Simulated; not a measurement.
# VBiO4 (I4_1/a): G0W0 levels on several kinds of atomic data, part 2 of 2

Aim: G0W0 levels of VBiO4 (I4_1/a) at Γ with PAW set soft_1, hard PAW, norm-conserving and all-electron data.

G0W0 on PBE, plane waves, several kinds of atomic data. Known limits of the many-body steps: not at the basis limit; no spin polarisation; d states lean on the start; no spin-orbit coupling; coarse k mesh.

So far: The starting structure; PAW set soft_1 data; Hard PAW data.

## Step 4: Norm-conserving data

This step: G0W0 on PBE, plane waves, norm-conserving pseudopotentials.

input.yaml

```yaml
crystal:
  lattice:
    - [-2.56105292, 2.56105292, 5.7960647]
    - [2.56105292, -2.56105292, 5.7960647]
    - [2.56105292, 2.56105292, -5.7960647]
  atoms:
    - { symbol: V, position: [0.5, 0.5, 0.0] }
    - { symbol: V, position: [0.25, 0.75, 0.5] }
    - { symbol: Bi, position: [0.0, 0.0, 0.0] }
    - { symbol: Bi, position: [0.75, 0.25, 0.5] }
    - { symbol: O, position: [0.17085109, 0.56190276, 0.89100626] }
    - { symbol: O, position: [0.31190276, 0.9208965, 0.89105167] }
    - { symbol: O, position: [0.02984483, 0.42085109, 0.10894833] }
    - { symbol: O, position: [0.6708965, 0.27984483, 0.10899374] }
    - { symbol: O, position: [0.0791035, 0.97015517, 0.39100626] }
    - { symbol: O, position: [0.72015517, 0.82914891, 0.39105167] }
    - { symbol: O, position: [0.57914891, 0.68809724, 0.60899374] }
    - { symbol: O, position: [0.43809724, 0.3291035, 0.60894833] }
kpoints:
  mp_grid: { grid: [2, 2, 2] }
hamiltonian:
  xc: pbe
  pseudopotentials: { kind: nc }
scf:
  occupations: { method: fixed }
gw:
  n_empty_bands: 634
  ecut_chi: 150.0
  qp_bands: [v6, c3]
  qp_kpoints: [[0, 0, 0]]
  screening: { model: contour_deformation }
```

The run is started by

```console
$ dft run input.yaml --threads 3 --pin off --max-ram 92160MiB --backend cuda --events-out ev --progress --plain --runs-dir out --devices 1 --max-vram 13GiB
```

Numbers of over 12 decimals in the logs are rounded to 6 here.

The log of the run:

```text
GPUs: using 1 of 1 available (devices: 1).
[...]
GPU FFT provider: cuFFT
GPU libraries: cuBLAS 13.8.2, cuFFT 12.4.0, cuSOLVER 12.3.4
Crystal: 12 atoms, lattice volume = 152.065 Å³
Basis set: ecut = 1240 eV, 15117 PW (Γ)
Bands: 64, of which v1, the nominal top of the filled ones, is band 52 counted from 1 (51 counted from 0)
Symmetry: 8 space group operations
[...]
k-points: 4 of 8
[...]
0    50      8.2459   -25.7066     4.7651   -20.5720  0.7016     7.8730     7.8764  root
     0    51      8.2459   -25.7066     4.7651   -20.5720  0.7016     7.8730     7.8764  root
     0    52      8.4602   -25.9445     4.2762   -21.3647  0.7127     8.1546     8.1566  root
     0    53     11.3150   -15.8367    -6.1170   -23.0005  0.7149    12.3891    12.3618  root
     0    54     11.7796   -16.4659    -6.1659   -23.7160  0.7087    12.8955    12.8638  root
     0    55     12.0218   -17.1050    -6.6281   -24.8548  0.6801    13.1891    13.1435  root
[key lines of the parts left out:]
SCF converged after 10 iterations
Free energy (F): -12348.573464 eV
Fermi energy:    8.808705 eV
```

Run time: 21 s. Hardware: 1 × NVIDIA H100 80GB HBM3 (shared by 6 runs) with 3 threads of AMD EPYC 7R13 (Zen 3), shared host; peak memory 2.2 GiB; 29 s of CPU time.

This step gave:

```
bands summed                                 : 686
RPA ε∞ on this mesh (eigenvalues)            : 5.930, 7.745, 7.745
plane waves in the screening matrix          : 615
least direct G0W0 gap on the computed points : 4.205 eV
```

## Step 5: All-electron data

This step: G0W0 on PBE, plane waves, all-electron datasets made for the crystal.

Edit input.yaml of step 4 so:

```diff
@@ -22,3 +22,3 @@
   xc: pbe
-  pseudopotentials: { kind: nc }
+  pseudopotentials: { kind: all_electron }
 scf:
```

The log of the run:

```text
GPUs: using 1 of 1 available (devices: 1).
[...]
GPU FFT provider: cuFFT
GPU libraries: cuBLAS 13.8.2, cuFFT 12.4.0, cuSOLVER 12.3.4
Crystal: 12 atoms, lattice volume = 152.065 Å³
Basis set: ecut = 3630 eV, 75485 PW (Γ), exchange–correlation on 270×270×270 points (8 copies of the dense FFT grid, shifted against one another)
Bands: 166, of which v1, the nominal top of the filled ones, is band 138 counted from 1 (137 counted from 0)
[...]
0   136     14.9415   -25.6945     4.7563   -20.5688  0.7012    14.5687    14.5720  root
     0   137     14.9415   -25.6945     4.7563   -20.5688  0.7012    14.5687    14.5720  root
     0   138     15.1558   -25.9217     4.2656   -21.3575  0.7125    14.8551    14.8571  root
     0   139     17.9956   -15.8844    -6.1555   -23.0658  0.7139    19.0475    19.0215  root
     0   140     18.4575   -16.5051    -6.1975   -23.7666  0.7078    19.5516    19.5215  root
     0   141     18.7026   -17.1352    -6.6541   -24.8941  0.6794    19.8511    19.8074  root
[key lines of the parts left out:]
SCF converged after 11 iterations
Free energy (F): -1239466.814361 eV
Fermi energy:    15.510678 eV
```

The job ended after 94 s (1 × NVIDIA H100 80GB HBM3 (shared by 6 runs) with 3 threads; peak memory 7.5 GiB; 2 min of CPU time).

Numbers from this step:

```
bands summed                                 : 772
RPA ε∞ on this mesh (eigenvalues)            : 5.945, 7.787, 7.787
plane waves in the screening matrix          : 615
least direct G0W0 gap on the computed points : 4.164 eV
```

## Step 6: The levels at Γ

PBE levels at Γ, in eV from the top filled level at Γ, which need not be the valence top:

| band | PAW set soft_1 | hard PAW | norm-conserving | all-electron |
| --- | --- | --- | --- | --- |
| v6 | -1.210 | -1.209 | -1.208 | -1.208 |
| v5 | -1.120 | -1.117 | -1.120 | -1.118 |
| v4 | -0.485 | -0.486 | -0.488 | -0.484 |
| v3 | -0.215 | -0.214 | -0.214 | -0.214 |
| v2 | -0.215 | -0.214 | -0.214 | -0.214 |
| v1 | 0.000 | 0.000 | 0.000 | 0.000 |
| c1 | 2.847 | 2.842 | 2.855 | 2.840 |
| c2 | 3.308 | 3.303 | 3.319 | 3.302 |
| c3 | 3.553 | 3.547 | 3.562 | 3.547 |

G0W0 levels at Γ, in eV from the top filled level at Γ, which need not be the valence top:

| band | PAW set soft_1 | hard PAW | norm-conserving | all-electron |
| --- | --- | --- | --- | --- |
| v6 | -1.349 | -1.318 | -1.327 | -1.316 |
| v5 | -1.182 | -1.187 | -1.188 | -1.189 |
| v4 | -0.476 | -0.461 | -0.468 | -0.459 |
| v3 | -0.275 | -0.283 | -0.280 | -0.285 |
| v2 | -0.275 | -0.283 | -0.280 | -0.285 |
| v1 | 0.000 | 0.000 | 0.000 | 0.000 |
| c1 | 4.204 | 4.169 | 4.205 | 4.164 |
| c2 | 4.702 | 4.669 | 4.707 | 4.664 |
| c3 | 4.987 | 4.954 | 4.987 | 4.950 |

Times are wall times on 1 × NVIDIA H100 80GB HBM3 (shared by 6 runs) with 3 threads of AMD EPYC 7R13 (Zen 3), shared host, good to a factor of about two.

| data | cutoff (eV) | plane waves | electrons | time | host memory (GiB) |
| --- | --- | --- | --- | --- | --- |
| PAW set soft_1 | 420 | 2995 | 104.0 | 15 s | 1.4 |
| hard PAW | 930 | 9761 | 120.0 | 23 s | 2.0 |
| norm-conserving | 1240 | 15117 | 104.0 | 21 s | 2.2 |
| all-electron | 3630 | 75485 | 276.0 | 94 s | 7.5 |

## Step 7: What came out

| Quantity | Value |
| --- | --- |
| PAW set soft_1 | direct gap at Γ 4.20 eV (start 2.85 eV) |
| hard PAW | direct gap at Γ 4.17 eV (start 2.84 eV) |
| norm-conserving | direct gap at Γ 4.21 eV (start 2.85 eV) |
| all-electron | direct gap at Γ 4.16 eV (start 2.84 eV) |
| settings | 2×2×2 mesh, 634 empty bands, screening to 150 eV |

**Reading.** Against the all-electron run, the direct G0W0 gap at Γ differs by +0.04 eV (PAW set soft_1), +0.005 eV (hard PAW) and +0.04 eV (norm-conserving), and the starting gap by +0.01, +0.002 and +0.01 eV. The largest difference in any level is +0.04 eV, for c2 on norm-conserving data. All runs share mesh, empty bands and screening cutoff, which are modest; harder data converge more slowly in bands, so part of the differences is basis error. Where an edge is built on 6p states of lead, bismuth or thallium, scalar-relativistic gaps usually stand too wide, by a few tenths to over one eV. The runs have no spin polarisation. For a closed low-spin shell that is the natural state; where a d or f shell is open it is a constraint, and the gap is then not the crystal's own. With d states at the gap, one-shot GW leans hard on its start. The many-body steps are scalar-relativistic: spin-orbit coupling is not in them.

[Paths, hosts, dates, memory and timing lines, banners, echoed tables and standing remarks are left out of the program output.]

[Logs are printed without paths, hosts, clocks, repeated set-up lines and the standing remarks that a program may print on its own settings, such as how far it seeks lower states.]

[Runs of the session that timed out or met a known fault of the program may be left out.]

[Cells called generated may have been cut or substituted from an entry of the Crystallography Open Database or the Materials Project.]

[Hosts, paths, dates, database ids (printed as entryN), source tags and the programs' standing remarks are cut or masked in the printed files.]
